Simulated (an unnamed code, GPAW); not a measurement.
# ScF (model structure): plasmons and their dispersion

What would EELS show for ScF (model structure) at finite q? The cell was made here by substitution or stacking, whether or not such a phase is known. The cell is first relaxed with the unnamed code.

Program: GPAW 26.7.0. Level of theory: DFT, PBE, plane-wave PAW (GPAW data sets), scalar-relativistic, RPA, finite momentum transfer. Results are calculated unless marked as measured.

Report form: the programs' logs are mostly left out.

### Step 1. Starting point

The cell holds 4 atoms: 2 Sc and 2 F. Its edges and angles: a = 2.956 Å, b = 2.956 Å, c = 33.675 Å, α = 90.0°, β = 90.0°, γ = 60.0°. All Cl replaced by F in a single layer of ScCl. Vacuum lies along c. The height across the vacuum is the one that the program set for its solve, not the one typed.

### Step 2. Relaxation

Spectra hang on bond lengths, so the cell is first brought to its minimum.

This step: DFT, PBE, plane-wave PAW, default files, scalar-relativistic, relaxation (unnamed code).

The input, input.yaml:

```yaml
crystal:
  lattice:
    - [2.9558805145, -2.9e-09, 0.0]
    - [1.4779402597, 2.5598676147, 0.0]
    - [0.0, 0.0, 21.801412]
  atoms:
    - { symbol: Sc, position: [0.6666666667, 0.6666666667, 0.45095699] }
    - { symbol: Sc, position: [0.3333333333, 0.3333333333, 0.54904301] }
    - { symbol: F, position: [0.0, 0.0, 0.38675966] }
    - { symbol: F, position: [0.0, 0.0, 0.61324034] }
  periodic: [true, true, false]
kpoints:
  mp_grid: { grid: [9, 9, 1] }
scf:
  occupations: { method: fermi_dirac, width: 0.05 }
hamiltonian:
  xc: pbe
output:
  forces: true
  stress: true
relax:
  f_tol: 0.02
  max_steps: 50
  cell: {}
```

The run is started by

```
$ dft run input.yaml --threads 1 --pin off --max-ram 4096MiB --backend cpu --events-out ev --progress --plain --runs-dir out
```

It took 69 s on 1 thread of Arm Neoverse V1, shared host; peak memory 0.5 GiB.

With the open boundary the program solves in a cell lengthened to 33.7 Å along the normal; volumes below are of that cell.

Relaxation path:

```
step  energy less that of the first step (eV)  largest force component (eV/Å)  volume (Å³)
   1                                   0.0000                          4.2557       254.81
   2                                  -1.0960                          0.2230       267.32
   3                                  -1.3705                          0.2612       285.30
   4                                  -1.4746                          0.1453       306.24
   5                                  -1.4767                          0.0565       305.95
   6                                  -1.4770                          0.0108       306.01
  7*                                  -1.5928                          0.0069       306.01
   8                                  -1.6116                          0.0113       314.80
   9                                  -1.6110                          0.0067       318.40
  10                                  -1.6113                          0.0010       318.07
 11*                                  -1.6191                          0.0006       318.07
  12                                  -1.6189                          0.0002       318.43
 13*                                  -1.6191                          0.0001       318.43
```

Relaxation steps marked * repeat the geometry before them on a plane-wave basis chosen anew for their cell, so energy and pressure can jump there.

The run keeps the 12 symmetry operations that it works with, so distortions that break them were not tested.

```csv
cell as run,before,after,change
a (Å),2.956,3.304,+11.8 %
b (Å),2.956,3.304,+11.8 %
```

The atoms that moved most (Å, along periodic axes as changes of fractional coordinates times the final cell, across vacuum about the mean position):

| atom | dx | dy | dz | length |
| --- | --- | --- | --- | --- |
| Sc1 | 0.000 | 0.000 | -0.205 | 0.205 |
| Sc2 | 0.000 | 0.000 | 0.205 | 0.205 |
| F3 | 0.000 | 0.000 | 0.103 | 0.103 |
| F4 | 0.000 | 0.000 | -0.103 | 0.103 |

The relaxed structure:

```xyz
4
Lattice="3.3044 0.0000 0.0000 1.6522 2.8617 0.0000 0.0000 0.0000 33.6752" Properties=species:S:1:pos:R:3
Sc    3.3044    1.9078    9.6260
Sc    1.6522    0.9539   12.1754
F     0.0000    0.0000    8.5346
F     0.0000    0.0000   13.2668
```

The relaxation ends with a largest force component of 1.4e-4 eV/Å.

### Step 3. Ground state

First the ground state: is it a metal or has it a gap?

This step: DFT, PBE, plane-wave PAW (GPAW data sets), scalar-relativistic, ground state (GPAW 26.7.0).

The cell differs from the one that the last finished run ended in (c 33.675 → 21.801 Å).

The input, gs.py:

```python
from ase import Atoms
from ase.dft.bandgap import bandgap
from gpaw import GPAW, PW, FermiDirac

atoms = Atoms(['Sc', 'Sc', 'F', 'F'],
              cell=[[3.304350399997, -0.000000003217, 0.000000000000],
                    [1.652175202784, 2.861651387794, 0.000000000000],
                    [0.000000000000, 0.000000000000, 21.801412000000]],
              scaled_positions=[[0.666666666667, 0.666666666667, 0.441531700400],
                                [0.333333333333, 0.333333333333, 0.558468299600],
                                [0.000000000000, 1.000000000000, 0.391469917700],
                                [1.000000000000, 0.000000000000, 0.608530082300]],
              pbc=[True, True, False])
atoms.calc = GPAW(mode=PW(400), xc='PBE', kpts={'size': (8, 8, 1), 'gamma': True},
                  occupations=FermiDirac(0.05), maxiter=150, txt='gs.txt')
print('energy (eV)', atoms.get_potential_energy())
print('Fermi level (eV)', atoms.calc.get_fermi_level())
print('valence electrons', atoms.calc.get_number_of_electrons())
print('gap (eV)', bandgap(atoms.calc, output=None)[0])
print('direct gap (eV)', bandgap(atoms.calc, direct=True, output=None)[0])
atoms.calc.write('gs.gpw')
```

The run is started by

```
$ OMP_NUM_THREADS=1 python gs.py
```

This step gave:

* energy: -20.54 eV
* Fermi energy: -0.4249 eV
* electrons: 36

There are states at the Fermi level within the smearing, so the occupations stay smeared.

### Step 4. Bands for the response

At the fixed density, many empty bands are solved on the mesh of the response, since the spectrum sums over them.

This step: DFT, PBE, plane-wave PAW (GPAW data sets), scalar-relativistic, bands at fixed density (GPAW 26.7.0).

The input, nscf.py:

```python
from ase.dft.bandgap import bandgap
from gpaw import GPAW, FermiDirac

calc = GPAW('gs.gpw').fixed_density(kpts={'size': (30, 30, 1), 'gamma': True}, nbands=64, convergence={'bands': 58},
                                    occupations=FermiDirac(0.05), txt='nscf.txt')
print('gap (eV)', bandgap(calc, output=None)[0])
print('direct gap (eV)', bandgap(calc, direct=True, output=None)[0])
print('top band over the Fermi level (eV)', min(calc.get_eigenvalues(kpt=k)[57] for k in range(len(calc.get_ibz_k_points()))) - calc.get_fermi_level())
calc.write('full.gpw', mode='all')
```

The run is started by

```
$ OMP_NUM_THREADS=1 python nscf.py
```

### Step 5. Loss at finite momentum

At finite momentum transfer the loss function −Im 1/ε shows plasmons and single-particle transitions.

This step: DFT, PBE, plane-wave PAW (GPAW data sets), scalar-relativistic, RPA, finite momentum transfer (GPAW 26.7.0).

The input, eels.py:

```python
import numpy as np
from gpaw.response.df import DielectricFunction

df = DielectricFunction('full.gpw', frequencies={'type': 'nonlinear', 'domega0': 0.03, 'omega2': 8},
                        ecut=80,
                        eta=0.1,
                        nbands=58,
                        truncation='2D',
                        txt='df.txt')
for i, q_c in enumerate([[0.0000000000, 0.0666666667, 0.0000000000], [0.0000000000, 0.1000000000, 0.0000000000], [0.0000000000, 0.2000000000, 0.0000000000], [0.0000000000, 0.3333333333, 0.0000000000], [0.0000000000, 0.5000000000, 0.0000000000]]):
    df.get_eels_spectrum(xc='RPA', q_c=np.array(q_c), filename=f'eels_{i}.csv')
```

The run is started by

```
$ OMP_NUM_THREADS=1 python eels.py
```

This step gave:

- centre of weight of the strongest loss peak in the window: 11.32 eV

The loss function −Im 1/ε(q,E) has structure finer than the step of the table below, so its rows give means over 1 eV, whole bins alone (the curve runs from 0 to 16.5 eV). Peaks (eV: height): q = 0.15 Å⁻¹ 0.9: 0.927, 3.6: 0.495, 6.2: 0.644, 11.3: 1.06; q = 0.22 Å⁻¹ 0.9: 0.518, 6.2: 0.515, 11.8: 0.911; q = 0.44 Å⁻¹ 1.1: 0.136, 6.2: 0.297, 12.2: 0.572; q = 0.73 Å⁻¹ 5.9: 0.215, 13.0: 0.390; q = 1.10 Å⁻¹ 6.0: 0.149, 13.6: 0.246.

The momentum lies along (0.00, 1.00, 0.00); shown as far as the bands summed reach, 17 eV; for a sheet the height is as the program scales it. Table of loss function −Im 1/ε(q,E) by energy loss; means over each step:

```
energy loss (eV)  q = 0.15 Å⁻¹  q = 0.22 Å⁻¹  q = 0.44 Å⁻¹  q = 0.73 Å⁻¹  q = 1.10 Å⁻¹
               1         0.287         0.171        0.0673        0.0277        0.0152
               2         0.145        0.0922        0.0441        0.0302        0.0213
               3         0.260         0.166        0.0828        0.0447        0.0286
               4         0.347         0.227         0.105        0.0612        0.0350
               5         0.418         0.285         0.158        0.0952        0.0556
               6         0.592         0.447         0.248         0.174         0.120
               7         0.310         0.258         0.165        0.0995        0.0680
               8         0.327         0.254         0.144        0.0912        0.0676
               9         0.362         0.266         0.141        0.0852        0.0601
              10         0.489         0.351         0.187         0.118        0.0842
              11         0.830         0.627         0.317         0.194         0.130
              12         0.723         0.773         0.531         0.323         0.208
              13         0.368         0.443         0.491         0.360         0.234
              14         0.230         0.263         0.316         0.268         0.201
              15         0.232         0.250         0.276         0.239         0.167
              16         0.215         0.234         0.280         0.284         0.204
```

### Step 6. What came out

```yaml
centre_of_weight_of_the_strongest_loss_peak_in_the_window: 11.3 eV
```

**Reading.** At q = 0.15 Å⁻¹ the loss function has distinct maxima near 0.9 eV, 3.6 eV, 6.2 eV and 11.2 eV. Loss at finite momentum: the centre of weight of the main loss peak, taken over the points above half height, moves from 11.3 eV at q = 0.15 Å⁻¹ to 12.4 eV at 0.44 Å⁻¹. Heights and fine structure depend on the k-mesh and the broadening typed. The window ends at 17 eV, and stronger loss can lie above it. 

[Machine, clock and banner lines and Python warnings are left out of the logs.]

[Logs are printed without paths, hosts, clocks, repeated set-up lines and the standing remarks that a program may print on its own settings, such as how far it seeks lower states.]

[Hosts, paths, dates, database ids (printed as entryN), source tags and the programs' standing remarks are cut or masked in the printed files.]
